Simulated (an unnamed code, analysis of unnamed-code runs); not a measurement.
**Charge state +3 of Si_i (8-fold void) in SiO2 (P3_221)**

How does the lattice of SiO2 (P3_221) respond to Si_i (8-fold void) at charge +3, and which states lie at the filling edge? The model is a cell of 72 host atoms with 1 Si put in.

Calculated with the unnamed code; plane-wave PAW DFT, PBE; relaxation and single points of a defect supercell at fixed charge in a uniform background.

## (1) Starting point

The cell holds 73 atoms: 25 Si and 48 O. Its edges and angles: a = 10.042 Å, b = 10.042 Å, c = 11.019 Å, α = 90.0°, β = 90.0°, γ = 120.0°. It derives from SiO2 (space group P3_221). Nearest the centre at fractional (1.000, 0.174, 0.417): Si73 at 0.00 Å, O15 at 2.35 Å, O45 at 2.35 Å, O59 at 2.35 Å, O7 at 2.35 Å, O53 at 2.38 Å, O4 at 2.38 Å, Si11 at 2.49 Å. The cell carries charge +3.

Screening for the image-charge correction: ε∞ = (2.49, 2.49, 2.52), ε0 = (4.63, 4.63, 4.85), from a response run on this crystal (DFPT, PBEsol) at that run's own cell.

The cell's shortest repeat is 10.0 Å.

The run is spin-polarised, with the moment locked to 1 μB.

## (2) Relaxing the atoms, PBE

Each atom starts 0.05 Å or so off its site in a random direction: a symmetric start keeps its symmetry, and would miss off-centre moves and Jahn–Teller distortions. Forces are taken at the zone centre alone. The cell holds 3 electrons fewer than the neutral one, with a uniform background that keeps it neutral on the whole. The electron count is odd, so at least one spin is unpaired; this run locks the moment at 1 μB.

The input, qp3_M1.relax_smeared/input.yaml:

```yaml
crystal:
  lattice:
    - [10.04163817, 0.0, 0.0]
    - [-5.02081909, 8.69631375, 0.0]
    - [0.0, 0.0, 11.01854852]
  atoms:
    - { symbol: Si, position: [0.0, 0.23823734, 0.16666667] }
    - { symbol: Si, position: [0.26176266, 0.26176266, 0.0] }
    - { symbol: Si, position: [0.23823734, 0.0, 0.33333333] }
    - { symbol: O, position: [0.07929005, 0.3720686, 0.26942524] }
    - { symbol: O, position: [0.29277855, 0.42070995, 0.43609191] }
    - { symbol: O, position: [0.1279314, 0.20722145, 0.10275858] }
    - { symbol: O, position: [0.20722145, 0.1279314, 0.39724142] }
    - { symbol: O, position: [0.42070995, 0.29277855, 0.06390809] }
    - { symbol: O, position: [0.3720686, 0.07929005, 0.23057476] }
    - { symbol: Si, position: [0.0, 0.23823734, 0.66666667] }
    - { symbol: Si, position: [0.26176266, 0.26176266, 0.5] }
    - { symbol: Si, position: [0.23823734, 0.0, 0.83333333] }
    - { symbol: O, position: [0.07929005, 0.3720686, 0.76942524] }
    - { symbol: O, position: [0.29277855, 0.42070995, 0.93609191] }
    - { symbol: O, position: [0.1279314, 0.20722145, 0.60275858] }
    - { symbol: O, position: [0.20722145, 0.1279314, 0.89724142] }
    - { symbol: O, position: [0.42070995, 0.29277855, 0.56390809] }
    - { symbol: O, position: [0.3720686, 0.07929005, 0.73057476] }
    - { symbol: Si, position: [0.0, 0.73823734, 0.16666667] }
    - { symbol: Si, position: [0.26176266, 0.76176266, 0.0] }
    - { symbol: Si, position: [0.23823734, 0.5, 0.33333333] }
    - { symbol: O, position: [0.07929005, 0.8720686, 0.26942524] }
    - { symbol: O, position: [0.29277855, 0.92070995, 0.43609191] }
    - { symbol: O, position: [0.1279314, 0.70722145, 0.10275858] }
    - { symbol: O, position: [0.20722145, 0.6279314, 0.39724142] }
    - { symbol: O, position: [0.42070995, 0.79277855, 0.06390809] }
    - { symbol: O, position: [0.3720686, 0.57929005, 0.23057476] }
    - { symbol: Si, position: [0.0, 0.73823734, 0.66666667] }
    - { symbol: Si, position: [0.26176266, 0.76176266, 0.5] }
    - { symbol: Si, position: [0.23823734, 0.5, 0.83333333] }
    - { symbol: O, position: [0.07929005, 0.8720686, 0.76942524] }
    - { symbol: O, position: [0.29277855, 0.92070995, 0.93609191] }
    - { symbol: O, position: [0.1279314, 0.70722145, 0.60275858] }
    - { symbol: O, position: [0.20722145, 0.6279314, 0.89724142] }
    - { symbol: O, position: [0.42070995, 0.79277855, 0.56390809] }
    - { symbol: O, position: [0.3720686, 0.57929005, 0.73057476] }
    - { symbol: Si, position: [0.5, 0.23823734, 0.16666667] }
    - { symbol: Si, position: [0.76176266, 0.26176266, 0.0] }
    - { symbol: Si, position: [0.73823734, 0.0, 0.33333333] }
    - { symbol: O, position: [0.57929005, 0.3720686, 0.26942524] }
    - { symbol: O, position: [0.79277855, 0.42070995, 0.43609191] }
    - { symbol: O, position: [0.6279314, 0.20722145, 0.10275858] }
    - { symbol: O, position: [0.70722145, 0.1279314, 0.39724142] }
    - { symbol: O, position: [0.92070995, 0.29277855, 0.06390809] }
    - { symbol: O, position: [0.8720686, 0.07929005, 0.23057476] }
    - { symbol: Si, position: [0.5, 0.23823734, 0.66666667] }
    - { symbol: Si, position: [0.76176266, 0.26176266, 0.5] }
    - { symbol: Si, position: [0.73823734, 0.0, 0.83333333] }
    - { symbol: O, position: [0.57929005, 0.3720686, 0.76942524] }
    - { symbol: O, position: [0.79277855, 0.42070995, 0.93609191] }
    - { symbol: O, position: [0.6279314, 0.20722145, 0.60275858] }
    - { symbol: O, position: [0.70722145, 0.1279314, 0.89724142] }
    - { symbol: O, position: [0.92070995, 0.29277855, 0.56390809] }
    - { symbol: O, position: [0.8720686, 0.07929005, 0.73057476] }
    - { symbol: Si, position: [0.5, 0.73823734, 0.16666667] }
    - { symbol: Si, position: [0.76176266, 0.76176266, 0.0] }
    - { symbol: Si, position: [0.73823734, 0.5, 0.33333333] }
    - { symbol: O, position: [0.57929005, 0.8720686, 0.26942524] }
    - { symbol: O, position: [0.79277855, 0.92070995, 0.43609191] }
    - { symbol: O, position: [0.6279314, 0.70722145, 0.10275858] }
    - { symbol: O, position: [0.70722145, 0.6279314, 0.39724142] }
    - { symbol: O, position: [0.92070995, 0.79277855, 0.06390809] }
    - { symbol: O, position: [0.8720686, 0.57929005, 0.23057476] }
    - { symbol: Si, position: [0.5, 0.73823734, 0.66666667] }
    - { symbol: Si, position: [0.76176266, 0.76176266, 0.5] }
    - { symbol: Si, position: [0.73823734, 0.5, 0.83333333] }
    - { symbol: O, position: [0.57929005, 0.8720686, 0.76942524] }
    - { symbol: O, position: [0.79277855, 0.92070995, 0.93609191] }
    - { symbol: O, position: [0.6279314, 0.70722145, 0.60275858] }
    - { symbol: O, position: [0.70722145, 0.6279314, 0.89724142] }
    - { symbol: O, position: [0.92070995, 0.79277855, 0.56390809] }
    - { symbol: O, position: [0.8720686, 0.57929005, 0.73057476] }
    - { symbol: Si, position: [1.0, 0.173757, 0.416667] }
  host:
    repeats: [2, 2, 2]
    atoms:
      - { symbol: Si, position: [0.0, 0.47647467, 0.33333333] }
      - { symbol: Si, position: [0.52352533, 0.52352533, 0.0] }
      # ... 7 more atoms of the perfect host
total_charge: 3
basis:
  ecutwfc: 420
  xc_grid: 2
hamiltonian:
  xc: pbe
  pseudopotentials: { kind: paw, paw: { folder: soft_1 } }
kpoints:
  mp_grid: { grid: [1, 1, 1] }
magnetization:
  spin_polarized: true
  initial_magnetization: 1
  spin_locking: { lock_magnetization: hard }
scf:
  occupations: { method: fermi_dirac, width: 0.01 }
  max_iter: 80
output:
  forces: true
  charged_corrections:
    epsilon: [2.49, 2.49, 2.52]
    static_epsilon: [4.63, 4.63, 4.85]
    defect_position: [1.0, 0.173757, 0.416667]
relax:
  f_tol: 0.01
  max_steps: 80
  random_displacement: { amplitude: 0.05, seed: 2108 }
checkpoint:
  write: "../qp3_M1.relax_smeared.run"
  compress: false
  write_wavefunctions: true
  write_every: 100000
```

Command:

```bash
$ dft run input.yaml --threads 4 --pin off --max-ram 11304MiB --backend cpu --events-out ev --progress --plain --runs-dir out
```

Numbers of over 12 decimals in the logs are rounded to 6 here.

The log of the run:

```text
[... repeated set-up lines and file paths are left out, and long positions are rounded to six places ...]
Engine: dft, aarch64-unknown-linux-gnu
Pseudopotentials: kind: paw
Pseudopotential: Si, paw, valence charge 4, recommended cutoff 420 eV (normal), soft_1/Si.paw
Pseudopotential: O, paw, valence charge 6, recommended cutoff 420 eV (normal), soft_1/O.paw
Functional definition: PBE
  parameter kappa = 0.804
  parameter beta = 0.066725
  exchange = pbe_x(kappa = kappa, mu = beta*pi^2/3)
  correlation = pbe_c(beta = beta)
Crystal: 73 atoms, lattice volume = 962.197 Å³
Basis set: ecut = 420 eV, 18793 PW (Γ), exchange–correlation on 144×144×150 points (8 copies of the dense FFT grid, shifted against one another)
Bands: 266, of which v1, the nominal top of the filled ones, is band 193 counted from 1 (192 counted from 0)
Symmetry: 1 space group operations
k-points: 1
Non-local potential: Si, projectors of the file, l = 0: 2, l = 1: 2, l = 2: 1
Non-local potential: O, projectors of the file, l = 0: 2, l = 1: 2, l = 2: 1
PAW form: soft (Blöchl's): semilocal exchange-correlation on the pseudo side does not see the compensation charge
PAW one-centre angular grid: Si, 110 points (default); XC on 64 Gauss nodes
PAW one-centre angular grid: O, 110 points (default); XC on 64 Gauss nodes
Initial density: superposition of atomic densities (chi_scale 0.1, normalization cell, long waves kept (reshape's long-wave potential 0.29 eV rms))
Starting moments: Σ|m| = 1 μB on 73 of 73 sites
Initial wavefunctions: pseudopotential atomic-orbital guess
Functional: x = pbe(κ = 0.804, μ = 0.219515), c = pbe(β = 0.066725)
SCF iter   1: F=—  HF=-43268.316053 eV  |F-HF|=—  |Δ(HF+E_count)|=         —  Δρ=7.16e-2 (↑7.08e-2 ↓7.16e-2)  dr2=1.80e2  dr2_m=1.16e-1  M=1.000 μB ∫|m|=1.037 μB  β_m=0.30  ethr=3.10e-3  ⟨swp⟩=6.0  Hψ=2374  notcnv=0  defer=94
preconditioner: auto → Resta (q_TF=auto, 2.342 Å⁻¹)  ε∞=2.8  [insulator: Δε(μ)=1.165 eV  Ē_g=17.669 eV  σ=0.010 eV  W_gap=1.00  n_scr=212 (ndim 8)  ℏωp=23.5 eV  f_vac=0.012  D(μ)=0.00/eV (n_scr^D=0)  ε∞_Penn≈2.8]
spin=Collinear: Resta preconditioning applied to the charge; magnetization (m = ρ↑ − ρ↓) channel mixes plain (no charge-response kernel on spin).
SCF iter   2: F=—  HF=-43225.960497 eV  |F-HF|=—  |Δ(HF+E_count)|=    4.24e1  Δρ=3.04e-2 (↑3.04e-2 ↓3.04e-2)  dr2=3.44e1  dr2_m=1.32e-1  M=1.000 μB ∫|m|=1.047 μB  β_m=0.40  ethr=3.10e-3  ⟨swp⟩=3.0  Hψ=1013  notcnv=0  defer=139
SCF iter   3: F=—  HF=-43218.701875 eV  |F-HF|=—  |Δ(HF+E_count)|=    7.26e0  Δρ=1.68e-2 (↑1.37e-2 ↓1.68e-2)  dr2=5.58e0  dr2_m=1.56e-1  M=1.000 μB ∫|m|=1.105 μB  β_m=0.50  ethr=3.10e-3  ⟨swp⟩=3.0  Hψ=956  notcnv=0  defer=138
SCF iter   4: F=—  HF=-43218.522752 eV  |F-HF|=—  |Δ(HF+E_count)|=   1.79e-1  Δρ=1.20e-2 (↑7.54e-3 ↓1.20e-2)  dr2=2.97e0  dr2_m=1.16e-1  M=1.000 μB ∫|m|=1.115 μB  β_m=0.50  ethr=1.45e-3  ⟨swp⟩=3.0  Hψ=700  notcnv=0  defer=138
SCF iter   5: F=—  HF=-43218.406036 eV  |F-HF|=—  |Δ(HF+E_count)|=   1.17e-1  Δρ=7.32e-3 (↑2.00e-3 ↓7.32e-3)  dr2=9.67e-1  dr2_m=1.10e-1  M=1.000 μB ∫|m|=1.132 μB  β_m=0.52  ethr=7.72e-4  ⟨swp⟩=2.0  Hψ=614  notcnv=0  defer=138
SCF iter   6: F=—  HF=-43218.485106 eV  |F-HF|=—  |Δ(HF+E_count)|=   7.91e-2  Δρ=9.04e-3 (↑2.14e-3 ↓9.04e-3)  dr2=1.54e0  dr2_m=1.34e-1  M=1.000 μB ∫|m|=1.141 μB  β_m=0.39  ethr=2.51e-4  ⟨swp⟩=3.0  Hψ=665  notcnv=0  defer=138
SCF iter   7: F=—  HF=-43218.422166 eV  |F-HF|=—  |Δ(HF+E_count)|=   6.29e-2  Δρ=5.11e-3 (↑8.96e-4 ↓5.11e-3)  dr2=4.49e-1  dr2_m=5.46e-2  M=1.000 μB ∫|m|=1.132 μB  β_m=0.57  ethr=2.51e-4  ⟨swp⟩=2.5  Hψ=619  notcnv=0  defer=138
SCF iter   8: F=—  HF=-43218.417284 eV  |F-HF|=—  |Δ(HF+E_count)|=   4.88e-3  Δρ=3.64e-3 (↑9.05e-4 ↓3.64e-3)  dr2=2.23e-1  dr2_m=2.27e-2  M=1.000 μB ∫|m|=1.108 μB  β_m=0.47  ethr=1.17e-4  ⟨swp⟩=2.0  Hψ=396  notcnv=0  defer=138
SCF iter   9: F=—  HF=-43218.408722 eV  |F-HF|=—  |Δ(HF+E_count)|=   8.56e-3  Δρ=1.47e-3 (↑3.94e-4 ↓1.47e-3)  dr2=3.28e-2  dr2_m=4.54e-3  M=1.000 μB ∫|m|=1.102 μB  β_m=0.52  ethr=5.79e-5  ⟨swp⟩=2.0  Hψ=614  notcnv=0  defer=138
SCF iter  10: F=—  HF=-43218.413230 eV  |F-HF|=—  |Δ(HF+E_count)|=   4.51e-3  Δρ=9.19e-4 (↑3.21e-4 ↓9.19e-4)  dr2=1.48e-2  dr2_m=1.46e-3  M=1.000 μB ∫|m|=1.101 μB  β_m=0.47  ethr=8.52e-6  ⟨swp⟩=2.0  Hψ=667  notcnv=0  defer=138
SCF iter  11: F=—  HF=-43218.415130 eV  |F-HF|=—  |Δ(HF+E_count)|=   1.90e-3  Δρ=1.06e-3 (↑2.04e-4 ↓1.06e-3)  dr2=1.86e-2  dr2_m=1.99e-3  M=1.000 μB ∫|m|=1.106 μB  β_m=0.36  ethr=3.83e-6  ⟨swp⟩=2.0  Hψ=698  notcnv=0  defer=138
SCF iter  12: F=—  HF=-43218.414286 eV  |F-HF|=—  |Δ(HF+E_count)|=   8.44e-4  Δρ=5.40e-4 (↑9.19e-5 ↓5.40e-4)  dr2=4.12e-3  dr2_m=5.93e-4  M=1.000 μB ∫|m|=1.104 μB  β_m=0.44  ethr=3.83e-6  ⟨swp⟩=1.0  Hψ=394  notcnv=0  defer=138
SCF iter  13: F=—  HF=-43218.414256 eV  |F-HF|=—  |Δ(HF+E_count)|=   2.99e-5  Δρ=1.31e-4 (↑4.41e-5 ↓1.31e-4)  dr2=2.72e-4  dr2_m=4.02e-5  M=1.000 μB ∫|m|=1.103 μB  β_m=0.50  ethr=1.07e-6  ⟨swp⟩=1.0  Hψ=394  notcnv=0  defer=138
SCF iter  14: F=—  HF=-43218.413680 eV  |F-HF|=—  |Δ(HF+E_count)|=   5.77e-4  Δρ=6.15e-5 (↑2.14e-5 ↓6.15e-5)  dr2=5.62e-5  dr2_m=8.28e-6  M=1.000 μB ∫|m|=1.103 μB  β_m=0.50  ethr=7.06e-8  ⟨swp⟩=2.5  Hψ=694  notcnv=0  defer=138
[...]
relax step   9: F+E_penalty+E_count = -43223.68436664 eV  Δ(F+E_penalty+E_count) = +2.012e-2 eV  max|allowed force component| = 4.141e-1 eV/Å  Δτ_max = 0.2000 Å  (8 SCF iters, dr2 threshold 6.56e-6 eV, rejected (line search))
relax step  10: F+E_penalty+E_count = -43223.71470140 eV  Δ(F+E_penalty+E_count) = -1.022e-2 eV  max|allowed force component| = 5.031e-1 eV/Å  Δτ_max = 0.1000 Å  (9 SCF iters, accepted)
relax step  11: F+E_penalty+E_count = -43223.73340814 eV  Δ(F+E_penalty+E_count) = -1.871e-2 eV  max|allowed force component| = 2.172e-1 eV/Å  Δτ_max = 0.0823 Å  (6 SCF iters, dr2 threshold 1.00e-4 eV, accepted)
relax step  12: F+E_penalty+E_count = -43223.73957520 eV  Δ(F+E_penalty+E_count) = -6.167e-3 eV  max|allowed force component| = 1.070e-1 eV/Å  Δτ_max = 0.0405 Å  (6 SCF iters, dr2 threshold 8.80e-6 eV, accepted)
relax step  13: F+E_penalty+E_count = -43223.74196202 eV  Δ(F+E_penalty+E_count) = -2.387e-3 eV  max|allowed force component| = 4.846e-2 eV/Å  Δτ_max = 0.0172 Å  (6 SCF iters, dr2 threshold 2.14e-6 eV, accepted)
relax step  14: F+E_penalty+E_count = -43223.74232818 eV  Δ(F+E_penalty+E_count) = -3.662e-4 eV  max|allowed force component| = 9.240e-3 eV/Å  Δτ_max = 0.0080 Å  (6 SCF iters, dr2 threshold 4.82e-7 eV, accepted)
[...]
relax step  15: F+E_penalty+E_count = -43223.74232825 eV  Δ(F+E_penalty+E_count) = -7.249e-8 eV  max|allowed force component| = 9.242e-3 eV/Å  Δτ_max = 0.0000 Å  (2 SCF iters, accepted)
NSCF: frozen V_eff on 1 k-points
the band table was solved once a step of the walk had ended and its energy, with any forces and stress, was formed, with the checks that follow a solve (2549 applications of the Hamiltonian). They found nothing against the state; [...]
SCF converged after 2 iterations
Magnetization: 1.0000 μB (193.0000 up, 192.0000 down)
Absolute magnetization: 1.0531 μB (∫|ρ↑−ρ↓|, with the PAW one-centre terms)
Spin contamination: 0.0024 ħ² per cell (⟨S²⟩ above its minimum at these occupations)
Per-site moments (μB) at R_I (Å): [(0.000102712, 0.660545), (-8.34575194433538e-7, 0.669263), (0.000672837, 0.655248), [... 70 left out ...]
Free energy (F): -43223.742328 eV
Harris-Foulkes:  -43223.742328 eV  (|F-HF|=2.47e-8)
Internal energy: -43223.742328 eV  (E = F + TS)
E sigma→0 (E₀):  -43223.742328 eV
Fermi energy:    4.042365 (↑ 5.317774, ↓ 3.569887) eV
--- Per-component energies (eV) ---
  E_band       = -1797.529787
  E_kinetic    = 9306.070217
  E_local      = -24159.633212  (includes V_loc(G=0)·N_el)
  E_nonlocal   = 3045.462374
  E_hartree    = 8884.806457
  E_xc         = -4844.648175
  E_vxc        = -5576.583397  (∫ρ·V_xc dr)
  E_paw        = -20648.510549  (= ΣΔE_a)
  E_vpaw       = -2182.497745  (= ΣTr[D̂ρ^β])
  E_aug_tail   = 0.039739  (compensation charges beyond the density's cutoff)
  E_ewald      = -14807.329180
  E_smearing   = -0.000000  (= −TS)
  E_closure    = 0.000000  (closes the sum)
  E_deformation_potential = 34.361886  (in the stress; not in F)
  Σ components = -43223.742328   (vs F -43223.742328, Δ=0.00e0)
--- Forces (eV/Å), atoms counted from 1 ---
  atom   1  Si    -0.00041663     0.00306078     0.00169816
  atom   2  Si    -0.00129228     0.00089841    -0.00121087
  [... 1 atom left out ...]
  atom   4  O     -0.00065733     0.00209956    -0.00168550
  atom   5  O     -0.00083070     0.00102726     0.00036337
  [... 1 atom left out ...]
  atom   7  O      0.00234660    -0.00413732     0.00131828
  [... 3 atoms left out ...]
  atom  11  Si    -0.00215245    -0.00170398     0.00371369
  [... 3 atoms left out ...]
  atom  15  O      0.00296075    -0.00274261    -0.00082439
  [... 23 atoms left out ...]
  atom  39  Si    -0.00391689     0.00242232     0.00427950
  [... 5 atoms left out ...]
  atom  45  O     -0.00019457    -0.00324041    -0.00108971
  [... 7 atoms left out ...]
  atom  53  O      0.00161923    -0.00157810     0.00159121
  [... 5 atoms left out ...]
  atom  59  O      0.00924212     0.00302274     0.00591256
  [... 13 atoms left out ...]
  atom  73  Si    -0.00256716     0.00548732     0.00146285
  max |Σ_I F_I| component: 2.75e-5 eV/Å
--- Charged-cell corrections in eV (Makov–Payne, q = +3.000 e, ε = [4.630, 4.630, 4.850]) ---
  F (periodic)     = -43223.742328  (uncorrected; the corrections below are reported, never added to it)
  E_corr1          = +3.965412  (monopole, q²α_M/2ε̄L, of the cell on which ε is isotropic)
  F Makov-Payne    = -43219.776917  (F + E_corr1; no measured alignment; for a localised charge, not one spread in a band: unchecked)
  no potential alignment in this run, which stands beside a crystal: run the host's input off dft write-host-input, and read the two finished runs by dft place-levels (neither reads a slab, a wire or a sheet, whose cell leaves a vacuum)
--- Band table (eV) ---
  k-point 0 ↑: bands = ["-18.9247", "-18.1165", "-17.5207", "-16.9803", [... 258 left out ...] "13.6848", "13.7008", "13.7437", "13.7747"]
  k-point 0 ↓: bands = ["-18.8333", "-18.0220", "-17.4409", "-16.9509", [... 258 left out ...] "13.6932", "13.7108", "13.7584", "13.7908"]
--- Relaxed structure (15 steps of the walk, 14 accepted, 0 SCFs on fresh bases) ---
  F+E_penalty+E_count = -43223.74232825 eV   max|allowed force component| = 9.242e-3 eV/Å
  atoms:
    - { symbol: Si, position: [0.004767, 0.247356, 0.162269] }
    - { symbol: Si, position: [0.260214, 0.261031, -0.004584] }
    [... 1 atom left out ...]
    - { symbol: O, position: [0.082098, 0.364322, 0.278063] }
    - { symbol: O, position: [0.304451, 0.423820, 0.435930] }
    [... 1 atom left out ...]
    - { symbol: O, position: [0.180979, 0.113266, 0.403075] }
    [... 3 atoms left out ...]
    - { symbol: Si, position: [0.276643, 0.272989, 0.503463] }
    [... 3 atoms left out ...]
    - { symbol: O, position: [0.095220, 0.187452, 0.572811] }
    [... 23 atoms left out ...]
    - { symbol: Si, position: [0.728306, 0.002795, 0.321581] }
    [... 5 atoms left out ...]
    - { symbol: O, position: [0.874171, 0.082889, 0.229446] }
    [... 7 atoms left out ...]
    - { symbol: O, position: [0.910552, 0.288040, 0.559285] }
    [... 5 atoms left out ...]
    - { symbol: O, position: [0.829145, 0.940098, 0.431226] }
    [... 13 atoms left out ...]
    - { symbol: Si, position: [1.004155, 0.104807, 0.429853] }
```

Run time: 3.1 min. Hardware: 4 threads of Arm Neoverse V1, shared host; peak memory 1.7 GiB; 12 min of CPU time.

Relaxation path:

```csv
step,energy less that of the first step (eV),largest force component (eV/Å)
1,0.0000,5.3144
2,-1.9487,3.2636
3,-3.7381,1.6256
4,-4.5714,1.2180
5,-4.7702,0.6263
6,-5.1069,1.0520
7,-5.2148,0.3454
8,-5.2908,0.2466
9,-5.2707,0.4141
10,-5.3010,0.5031
11,-5.3197,0.2172
12,-5.3259,0.1070
13,-5.3283,0.0485
14,-5.3286,0.0092
15,-5.3286,0.0092
```

Relaxation step 9 was tried and not accepted.

The atoms that moved most (Å, from the sites as typed, ahead of the random displacement, the mean shift of all atoms taken out):

```csv
atom,dx,dy,dz,length
Si73,0.386,-0.598,0.141,0.725
O15,-0.231,-0.170,-0.335,0.441
O59,0.266,0.171,-0.058,0.321
O13,0.147,0.114,-0.194,0.268
O7,-0.192,-0.126,0.060,0.237
O69,-0.021,0.229,-0.048,0.235
Si39,-0.116,0.026,-0.134,0.179
O58,0.086,-0.148,0.051,0.179
```

The largest force component ends at 0.0092 eV/Å, within the tolerance of 0.01 eV/Å. The energy fell by 5.33 eV, counted from the randomly displaced start.

Neighbours of Si73 at the end:

```csv
atom,distance (Å)
O59,1.708
O7,1.760
O15,1.802
O45,2.518
Si11,2.525
Si39,2.703
O53,2.834
O4,2.857
```

Among the atoms that came to bonding distance: O7–Si73 1.76 Å (from 2.35); O15–Si73 1.80 Å (from 2.35); O59–Si73 1.71 Å (from 2.35).

(Part 1 of 2 ends here.)

[Logs are printed without paths, hosts, clocks, repeated set-up lines and the standing remarks that a program may print on its own settings, such as how far it seeks lower states.]

[Hosts, paths, dates, database ids (printed as entryN), source tags and the programs' standing remarks are cut or masked in the printed files.]

[A defect's name tells the site on which it was built; relaxed atoms can leave that site.]

[For some hosts the program warned that the k-mesh of the response run may be too coarse for force constants and the static dielectric constant; such warnings are not shown here.]
